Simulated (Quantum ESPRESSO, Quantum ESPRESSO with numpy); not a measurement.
**Carriers in BeS**

Aim: where do the bands of BeS have their extrema, how heavy are electrons and holes, and what Seebeck coefficient follows?

Main program and level: Quantum ESPRESSO 7.5; DFT LDA, scalar-relativistic, plane waves, PseudoDojo norm-conserving pseudopotentials.

Report form: the programs' logs are mostly left out.

The database entry behind the starting cell differs from later determinations by our own check (0.1 to 0.3 % short, probably kX units), so it need not match the best structure at ambient conditions.

## 1. The structure

It takes space group F-43m (No. 216, cubic). Conventional cell: a = 4.850 Å, b = 4.850 Å, c = 4.850 Å, α = 90.00°, β = 90.00°, γ = 90.00°. Be has 4 S at 2.10 Å nearest. Nearest to S lie 4 Be at 2.10 Å. Farther neighbours and most contacts between anions are not listed.

Coordinates:

```cif
data_structure
_symmetry_space_group_name_H-M 'F-43m'
_symmetry_Int_Tables_number 216
_cell_length_a 4.8500
_cell_length_b 4.8500
_cell_length_c 4.8500
_cell_angle_alpha 90.000
_cell_angle_beta 90.000
_cell_angle_gamma 90.000
_cell_volume 114.08
loop_
_atom_site_label
_atom_site_type_symbol
_atom_site_symmetry_multiplicity
_atom_site_Wyckoff_symbol
_atom_site_fract_x
_atom_site_fract_y
_atom_site_fract_z
_atom_site_occupancy
Be1 Be 4 a 0.00000 0.00000 0.00000 1
S1 S 4 d 0.25000 0.25000 0.75000 1
```

## 2. A first look on a coarse mesh

A cheap first run: it tells metal from semiconductor and sets the mesh and the occupations of what follows.

Input file probe.in:

```
&control
   calculation = 'scf'
   prefix = 'x'
   outdir = './tmp'
   pseudo_dir = './pseudo'
   tprnfor = .true.
   tstress = .true.
   verbosity = 'high'
/
&system
   ibrav = 0
   nat = 2
   ntyp = 2
   ecutwfc = 88.0
   occupations = 'smearing'
   smearing = 'gaussian'
   degauss = 0.01
/
&electrons
   conv_thr = 1.0d-07
   mixing_beta = 0.7
   electron_maxstep = 100
/
ATOMIC_SPECIES
 Be      9.0122  Be.upf
 S      32.0600  S.upf
CELL_PARAMETERS angstrom
     0.000000000    2.425000000    2.425000000
     2.425000000    0.000000000    2.425000000
     2.425000000    2.425000000    0.000000000
ATOMIC_POSITIONS crystal
 Be     0.000000000   0.000000000   0.000000000
 S      0.250000000   0.250000000   0.250000000
K_POINTS automatic
 6 6 6 0 0 0
```

On the command line:

```bash
$ OMP_NUM_THREADS=1 mpirun -n 4 pw.x -nk 4 -in probe.in > probe.out
```

The job ended after 1.9 s (4 MPI ranks of Arm Neoverse V2, shared host; peak memory 0.08 GiB; 7.1 s of CPU time).

A gap read on the k-mesh alone can miss the band edges.

Numbers from this step:

- free energy: -679.4891 eV
- energy per atom: -339.7446 eV
- volume per atom: 14.26 Å³
- pressure: -3.200 GPa
- gap on the ground-state mesh: 2.903 eV

The cell starts stretched (-3.2 GPa), and the mesh shows a gap of 2.90 eV.

## 3. Relaxing the structure

Band edges move by tens of meV for each per cent of volume, so cell and ions are relaxed before anything is read from the bands.

Input file relax.in:

```
&control
   calculation = 'vc-relax'
   prefix = 'x'
   outdir = './tmp'
   pseudo_dir = './pseudo'
   tprnfor = .true.
   tstress = .true.
   forc_conv_thr = 2.0d-05
   etot_conv_thr = 1.0d-07
   nstep = 40
/
&system
   ibrav = 0
   nat = 2
   ntyp = 2
   ecutwfc = 88.0
   occupations = 'fixed'
   nbnd = 7
/
&electrons
   conv_thr = 1.0d-11
   mixing_beta = 0.7
   electron_maxstep = 100
/
&ions
/
&cell
   press_conv_thr = 0.1
/
ATOMIC_SPECIES
 Be      9.0122  Be.upf
 S      32.0600  S.upf
CELL_PARAMETERS angstrom
     0.000000000    2.425000000    2.425000000
     2.425000000    0.000000000    2.425000000
     2.425000000    2.425000000    0.000000000
ATOMIC_POSITIONS crystal
 Be     0.000000000   0.000000000   0.000000000
 S      0.250000000   0.250000000   0.250000000
K_POINTS automatic
 8 8 8 0 0 0
```

On the command line:

```bash
$ OMP_NUM_THREADS=1 mpirun -n 4 pw.x -nk 4 -in relax.in > relax.out
```

Wall time 13 s (4 MPI ranks); peak memory 0.08 GiB; 53 s of CPU time.

The steps of the relaxation:

```csv
step,energy less that of the first step (eV),largest force (eV/Å),volume (Å³)
1,0.0000,0.0000,28.52
2,-0.0073,0.0000,28.05
3,-0.0098,0.0000,27.55
4,-0.0098,0.0000,27.57
5,-0.0098,0.0000,27.57
6,-0.0098,0.0000,27.57
```

```csv
"conventional cell, symmetrised",before,after,change
a (Å),4.850,4.796,-1.1 %
b (Å),4.850,4.796,-1.1 %
c (Å),4.850,4.796,-1.1 %
volume (Å³/atom),14.26,13.79,-3.3 %
```

The relaxed structure:

```cif
data_structure
_symmetry_space_group_name_H-M 'P 1'
_symmetry_Int_Tables_number 1
_cell_length_a 3.3911
_cell_length_b 3.3911
_cell_length_c 3.3911
_cell_angle_alpha 60.000
_cell_angle_beta 60.000
_cell_angle_gamma 60.000
_cell_volume 27.57
loop_
_atom_site_label
_atom_site_type_symbol
_atom_site_fract_x
_atom_site_fract_y
_atom_site_fract_z
_atom_site_occupancy
Be1 Be 0.00000 0.00000 0.00000 1
S2 S 0.25000 0.25000 0.25000 1
```

Numbers from this step:

| Property | Result |
| --- | --- |
| free energy | -679.5018 eV |
| energy per atom | -339.7509 eV |
| volume per atom | 13.79 Å³ |
| pressure | -0.008 GPa |
| gap on the ground-state mesh | 2.831 eV |

The cell shrank by 3.3 % in volume.

## 4. Ground state

The self-consistent density of the unstrained cell, on which its band runs build.

Input file scf.in:

```
&control
   calculation = 'scf'
   prefix = 'x'
   outdir = './tmp'
   pseudo_dir = './pseudo'
   tprnfor = .true.
   tstress = .true.
/
&system
   ibrav = 0
   nat = 2
   ntyp = 2
   ecutwfc = 88.0
   occupations = 'fixed'
   nbnd = 7
/
&electrons
   conv_thr = 1.0d-12
   mixing_beta = 0.7
   electron_maxstep = 100
/
ATOMIC_SPECIES
 Be      9.0122  Be.upf
 S      32.0600  S.upf
CELL_PARAMETERS angstrom
     0.000000000    2.397874952    2.397874952
     2.397874952    0.000000000    2.397874952
     2.397874952    2.397874952    0.000000000
ATOMIC_POSITIONS crystal
 Be     0.000000000   0.000000000   0.000000000
 S      0.250000000   0.250000000   0.250000000
K_POINTS automatic
 8 8 8 0 0 0
```

On the command line:

```bash
$ OMP_NUM_THREADS=1 mpirun -n 4 pw.x -nk 4 -in scf.in > scf.out
```

It took 3.7 s on 4 MPI ranks; peak memory 0.08 GiB; 14 s of CPU time.

At this level the gap is 2.83 eV on the k-mesh of the self-consistent run, which can miss the band edges.

## 5. Band mesh and path

Transport needs the bands over the whole zone. They are solved at fixed density on 22×22×22 points, with empty bands.

Input file nscf.in:

```
&control
  verbosity = 'high'
   calculation = 'nscf'
   prefix = 'x'
   outdir = './tmp'
   pseudo_dir = './pseudo'
/
&system
  nbnd = 13
   ibrav = 0
   nat = 2
   ntyp = 2
   ecutwfc = 88.0
   occupations = 'fixed'
/
&electrons
  diago_full_acc = .true.
  diago_thr_init = 1.0d-9
   conv_thr = 1.0d-12
   mixing_beta = 0.7
   electron_maxstep = 100
/
ATOMIC_SPECIES
 Be      9.0122  Be.upf
 S      32.0600  S.upf
CELL_PARAMETERS angstrom
     0.000000000    2.397874952    2.397874952
     2.397874952    0.000000000    2.397874952
     2.397874952    2.397874952    0.000000000
ATOMIC_POSITIONS crystal
 Be     0.000000000   0.000000000   0.000000000
 S      0.250000000   0.250000000   0.250000000
K_POINTS automatic
 22 22 22 0 0 0
```

On the command line:

```bash
$ OMP_NUM_THREADS=1 mpirun -n 4 pw.x -nk 4 -in nscf.in > nscf.out
```

It took 32 s on 4 MPI ranks; peak memory 0.08 GiB; 2.1 min of CPU time.

Numbers from this step:

```
gap on the band mesh : 2.830 eV
```

## 6. Bands along a path

The levels are followed along a path through the zone.

A path through the symmetry points, for the eye.

bands.in, as its differences from nscf.in of step 5:

```diff
@@ -2,3 +2,3 @@
   verbosity = 'high'
-   calculation = 'nscf'
+   calculation = 'bands'
    prefix = 'x'
@@ -32,3 +32,12 @@
  S      0.250000000   0.250000000   0.250000000
-K_POINTS automatic
- 22 22 22 0 0 0
+K_POINTS crystal
+ 50
+   0.000000000  0.000000000  0.000000000 1
+  -0.062500000 -0.062500000  0.000000000 1
+  -0.125000000 -0.125000000  0.000000000 1
+  -0.187500000 -0.187500000  0.000000000 1
+  -0.250000000 -0.250000000  0.000000000 1
+  -0.312500000 -0.312500000  0.000000000 1
+  -0.375000000 -0.375000000  0.000000000 1
+  -0.437500000 -0.437500000  0.000000000 1
+      [... 42 more points cut here ...]
```

On the command line:

```bash
$ OMP_NUM_THREADS=1 mpirun -n 4 pw.x -nk 4 -in bands.in > bands.out
```

The job ended after 5.2 s (4 MPI ranks; peak memory 0.08 GiB; 20 s of CPU time).

Electronic bands along the path, in eV, zero at the Fermi or highest occupied level of the dense run; v1 is the highest filled band, c1 the lowest empty one:

```csv
point,v3,v2,v1,c1,c2,c3,c4
Γ,0.00,0.00,0.00,5.51,5.51,5.51,5.95
halfway,-2.81,-1.72,-1.72,4.25,6.49,8.66,8.66
X,-5.21,-2.79,-2.79,2.83,4.76,12.81,12.81
halfway,-5.08,-3.38,-2.67,3.38,5.40,12.05,12.36
U,-4.71,-4.35,-2.32,4.15,7.41,10.54,11.42
jump to K,-4.71,-4.35,-2.32,4.15,7.41,10.54,11.42
halfway,-3.68,-2.27,-0.63,6.21,6.78,7.18,8.69
Γ,0.00,0.00,0.00,5.51,5.51,5.51,5.95
halfway,-3.45,-0.64,-0.64,5.50,6.44,6.44,9.33
L,-6.06,-1.09,-1.09,5.47,6.41,6.41,11.08
halfway,-5.50,-2.90,-1.95,5.90,6.53,9.14,10.47
W,-4.37,-4.11,-3.57,6.33,7.88,8.38,8.96
halfway,-4.96,-3.30,-3.22,4.13,5.82,11.12,11.41
X,-5.21,-2.79,-2.79,2.83,4.76,12.81,12.81
```

On this path the gap is indirect, 2.83 eV, with the valence top at Γ and the conduction bottom at X. The least direct gap is 5.51 eV.

## 7. Effective masses

The curvature is taken from levels at small steps around each extremum, in 13 directions and at two step lengths.

Changes to bands.in since step 6:

```diff
@@ -33,11 +33,11 @@
 K_POINTS crystal
- 50
-   0.000000000  0.000000000  0.000000000 1
-  -0.062500000 -0.062500000  0.000000000 1
-  -0.125000000 -0.125000000  0.000000000 1
-  -0.187500000 -0.187500000  0.000000000 1
-  -0.250000000 -0.250000000  0.000000000 1
-  -0.312500000 -0.312500000  0.000000000 1
-  -0.375000000 -0.375000000  0.000000000 1
-  -0.437500000 -0.437500000  0.000000000 1
-      [... 42 more points cut here ...]
+ 106
+   0.000000000 -0.500000000 -0.500000000 1
+   0.000000000 -0.484734654 -0.484734654 1
+   0.015265346 -0.500000000 -0.484734654 1
+   0.015265346 -0.484734654 -0.500000000 1
+   0.010794230 -0.489205770 -0.478411541 1
+  -0.010794230 -0.489205770 -0.500000000 1
+   0.010794230 -0.478411541 -0.489205770 1
+  -0.010794230 -0.500000000 -0.489205770 1
+      [... 98 more points cut here ...]
```

The job ended after 11 s (4 MPI ranks; peak memory 0.08 GiB; 44 s of CPU time).

Numbers from this step:

```yaml
gap: 2.830 eV
least_direct_gap_at_the_extrema: 5.511 eV
```

Principal masses from central differences at 0.008 and 0.03 1/Å; none where several bands meet, where no mass tensor could be fitted or where the gap at the point is too small for a parabola; 0.04 and 0.08 1/Å away from Γ, extrapolated to zero step, since the plane-wave count jumps with k. Band extrema:

```csv
band,point,k1,k2,k3,valleys in the zone,degeneracy,E - E_VBM (eV),direct gap there (eV),m1 (m_e),m2 (m_e),m3 (m_e),DOS mass of one valley (m_e),conductivity mass (m_e),non-parabolicity (1/eV)
conduction,X,0,0.5,0.5,3,1,2.83,5.62,0.276,0.276,0.796,0.393,0.353,-
valence,Γ,0,0,0,1,3,0,5.511,-,-,-,-,-,-
```

Cartesian directions of the cell. Directional masses, by row:

```csv
band,point,branch from the edge,offset from the edge (eV),m along 100 (m_e),m along 010 (m_e),m along 001 (m_e),m along 110 (m_e),m along 101 (m_e),m along 011 (m_e),m along 111 (m_e)
conduction,X,1,0,0.796,0.276,0.276,0.41,0.41,0.276,0.353
valence,Γ,1,0,0.528,0.528,0.528,4.21,4.21,4.21,1.27
valence,Γ,2,0,0.528,0.528,0.528,0.528,0.528,0.528,1.27
valence,Γ,3,0,0.338,0.338,0.338,0.217,0.217,0.217,0.193
```

The band alignment (eV, zero at the valence-band maximum):

```csv
,energy (eV)
conduction X,2.83
valence Γ,0.00
valence Γ,0.00
valence Γ,0.00
```

The refined gap is 2.830 eV, within a few meV of the value on the ground-state mesh. The valence top is threefold here, which spin–orbit coupling would split.

## 8. Boltzmann transport at constant relaxation time

The bands are interpolated by star functions and summed on a fine mesh. With rigid bands and one relaxation time τ, the Seebeck coefficient is free of τ and the conductivities scale with it.

This step: DFT LDA, scalar-relativistic, plane waves, PseudoDojo norm-conserving pseudopotentials (Quantum ESPRESSO with numpy post-processing).

Numbers from this step:

```
hole density-of-states mass at 300 K     : 1.99 m_e, all valleys
electron density-of-states mass at 300 K : 0.806 m_e, all valleys; rough where light
gap used                                 : 2.830 eV
```

Rigid bands, constant relaxation time; rows that the mesh does not resolve are left out; x, y and z agree. Transport, by row, the first 40 of 48 rows:

```csv
T (K),"doping (cm^-3, + holes)",mu - E_VBM (eV),S x (uV/K),sigma/tau x (1/(Ω m s)),kappa_e/tau x (W/(m K s)),S² sigma/tau x (W/(m K² s)),"R_H, B along z (cm³/C)",Lorenz number (1e-8 V²/K²),conductivity mass (m_e),minority/majority carriers,mean S with tau ~ 1/DOS (uV/K)
300,-1.00e21,3.239,-25.4,6.67e19,4.83e14,4.29e10,-0.00565,2.41,0.422,2.80e-56,-11.6
300,-3.00e20,3.019,-56.6,2.19e19,1.51e14,7.02e10,-0.0191,2.3,0.386,4.60e-52,-37
300,-1.00e20,2.918,-107.8,7.46e18,4.78e13,8.67e10,-0.0577,2.14,0.378,6.70e-50,-75.5
300,-3.00e19,2.857,-187.8,2.28e18,1.36e13,8.03e10,-0.192,1.98,0.371,2.30e-48,-144.4
300,-1.00e19,2.82,-273.8,7.66e17,4.41e12,5.74e10,-0.577,1.92,0.368,3.00e-47,-225.2
300,-3.00e18,2.785,-374.3,2.31e17,1.31e12,3.23e10,-1.92,1.89,0.366,3.80e-46,-323.3
300,-1.00e18,2.756,-468,7.70e16,4.35e11,1.69e10,-5.77,1.88,0.366,3.50e-45,-416.3
300,-1.00e17,2.696,-666,7.70e15,4.35e10,3.42e9,-57.7,1.88,0.366,3.60e-43,-613.9
300,1.00e17,0.1696,797.7,4.76e15,2.44e10,3.03e9,53.3,1.71,0.592,3.60e-43,741
300,1.00e18,0.11,599.3,4.76e16,2.44e11,1.71e10,5.32,1.71,0.592,3.60e-45,542.9
300,3.00e18,0.0814,504.8,1.43e17,7.33e11,3.64e10,1.77,1.71,0.592,4.00e-46,448.9
300,1.00e19,0.0495,401.6,4.76e17,2.45e12,7.68e10,0.53,1.71,0.592,3.50e-47,347.4
300,3.00e19,0.019,308.3,1.43e18,7.38e12,1.36e11,0.175,1.72,0.591,3.60e-48,258.8
300,1.00e20,-0.019,208.5,4.76e18,2.52e13,2.07e11,0.0513,1.76,0.593,2.40e-49,170.7
300,3.00e20,-0.0669,124.1,1.40e19,8.16e13,2.15e11,0.0164,1.95,0.605,1.30e-50,97.2
300,1.00e21,-0.1628,60.4,4.31e19,2.95e14,1.57e11,0.00474,2.29,0.654,9.40e-53,38
600,-1.00e21,3.232,-51.1,6.62e19,9.24e14,1.73e11,-0.00563,2.33,0.426,1.60e-28,-25.9
600,-3.00e20,3.007,-104.9,2.16e19,2.73e14,2.38e11,-0.0191,2.11,0.392,4.00e-26,-72
600,-1.00e20,2.894,-177.8,7.36e18,8.65e13,2.33e11,-0.0576,1.96,0.383,1.10e-24,-136.2
600,-3.00e19,2.81,-272.1,2.23e18,2.52e13,1.65e11,-0.192,1.89,0.379,1.80e-23,-224.9
600,-1.00e19,2.747,-363.7,7.45e17,8.32e12,9.86e10,-0.576,1.86,0.378,1.90e-22,-314.5
600,-3.00e18,2.682,-466.4,2.24e17,2.49e12,4.87e10,-1.92,1.85,0.378,2.20e-21,-416.4
600,-1.00e18,2.625,-560.8,7.47e16,8.28e11,2.35e10,-5.76,1.85,0.377,2.00e-20,-510.5
600,-1.00e17,2.505,-759,7.47e15,8.28e10,4.30e9,-57.6,1.85,0.377,2.00e-18,-708.7
600,1.00e17,0.3983,878.5,4.54e15,4.67e10,3.51e9,49.9,1.71,0.62,2.00e-18,835.3
600,1.00e18,0.2792,680.1,4.54e16,4.67e11,2.10e10,4.99,1.71,0.62,2.00e-20,637
600,3.00e18,0.2222,585.5,1.36e17,1.40e12,4.67e10,1.66,1.71,0.621,2.20e-21,542.4
600,1.00e19,0.1594,481.9,4.54e17,4.68e12,1.05e11,0.499,1.72,0.621,2.00e-22,439.1
600,3.00e19,0.1012,387.8,1.36e18,1.41e13,2.04e11,0.166,1.73,0.622,2.10e-23,345.6
600,1.00e20,0.0337,285.8,4.51e18,4.76e13,3.68e11,0.0494,1.76,0.625,1.70e-24,245.5
600,3.00e20,-0.0378,196.4,1.33e19,1.48e14,5.13e11,0.0163,1.85,0.635,1.40e-25,159.1
600,1.00e21,-0.1501,112.1,4.22e19,5.22e14,5.31e11,0.00479,2.06,0.667,5.00e-27,79.4
900,-1.00e21,3.222,-75.9,6.53e19,1.31e15,3.77e11,-0.0056,2.23,0.431,3.80e-19,-41.5
900,-3.00e20,2.987,-143.5,2.12e19,3.81e14,4.36e11,-0.019,2,0.4,2.60e-17,-102.7
900,-1.00e20,2.854,-224.9,7.20e18,1.23e14,3.64e11,-0.0574,1.89,0.391,4.40e-16,-178.9
900,-3.00e19,2.743,-323.4,2.18e18,3.62e13,2.28e11,-0.192,1.84,0.388,6.10e-15,-274.4
900,-1.00e19,2.653,-416.5,7.28e17,1.20e13,1.26e11,-0.575,1.83,0.387,5.80e-14,-366.5
900,-3.00e18,2.558,-519.6,2.19e17,3.59e12,5.90e10,-1.92,1.83,0.387,6.60e-13,-469.3
900,-1.00e18,2.472,-614.1,7.29e16,1.20e12,2.75e10,-5.75,1.82,0.387,6.00e-12,-563.7
900,-1.00e17,2.293,-812.5,7.29e15,1.20e11,4.81e9,-57.5,1.82,0.387,6.00e-10,-762
```

Mean of the diagonal. Table of Seebeck coefficient by p-type doping:

```csv
p-type doping (cm^-3),300 K (μV/K),600 K (μV/K),900 K (μV/K)
1.0e17,798,878,929
1.0e18,599,680,730
3.0e18,505,586,636
1.0e19,402,482,532
3.0e19,308,388,438
1.0e20,208,286,335
3.0e20,124,196,244
1.0e21,60.4,112,152
```

Density of states against energy, zero at the valence-band maximum; read off at these points:

```csv
energy (eV),density of states (states/eV/cell)
-1.48,1.42
-1.40,1.42
-1.20,1.36
-1.00,0.959
-0.80,0.764
-0.60,0.552
-0.40,0.429
-0.20,0.28
0.00,0.013
0.20,0
0.40,0
0.60,0
0.80,0
1.00,0
1.20,0
1.40,0
1.60,0
1.80,0
2.00,0
2.20,0
2.40,0
2.60,0
2.80,0
3.00,0.072
3.20,0.111
3.40,0.158
3.60,0.179
3.80,0.192
4.00,0.271
4.20,0.385
```

Settings: bands on 22×22×22 points, 2036 star functions (5 a point), sums on 120×120×120; no shift of the gap.

The thermal density-of-states mass of electrons, 0.81 mₑ, agrees with 0.82 mₑ from the curvature and the valley count.

## 9. Outcome

| Item | Value |
| --- | --- |
| gap | 2.830 eV, indirect |
| valence-band maximum | Γ |
| conduction-band minimum | X |
| electron masses (mₑ) | 0.276, 0.276, 0.796 |
| electron valleys | 3 |
| hole masses along [100], from the top branch down (mₑ) | 0.528, 0.528, 0.338 |
| hole masses along [111], from the top branch down (mₑ) | 1.27, 1.27, 0.193 |
| Seebeck coefficient at 300 K, n-type 1e19 cm⁻³ (x, y, z) | -274, -274, -274 µV/K |
| Seebeck coefficient at 300 K, p-type 1e19 cm⁻³ (x, y, z) | 402, 402, 402 µV/K |

What this shows: BeS has an indirect gap of 2.83 eV at this level, from Γ to X, with conductivity masses of 0.35 mₑ (from the curvature) for electrons and 0.59 mₑ (thermal average) for holes. The conduction valley is anisotropic: its heaviest mass is 2.9 times its lightest. The valence top is 3-fold degenerate, so holes have several branches whose masses depend on direction. At 1e20 cm⁻³ and 300 K the power factor over τ is larger for holes, by a factor of 2.4; equal relaxation times are assumed, which favours heavy bands. Between 1e17 and 1e18 cm⁻³ the Seebeck coefficient of holes falls by 198 µV/K, the (k/e) ln 10 = 198 µV/K a decade of a non-degenerate gas. Semilocal functionals usually give gaps that are too small, and light masses that are too light along with them. Without spin–orbit coupling the valence top is threefold; the coupling would split off one band and change the heavy-hole masses.

[Launcher and loader lines and one remark on files are left out of these logs.]

[Logs are printed without paths, hosts, clocks, repeated set-up lines and the standing remarks that a program may print on its own settings, such as how far it seeks lower states.]

[Hosts, paths, dates, database ids (printed as entryN), source tags and the programs' standing remarks are cut or masked in the printed files.]
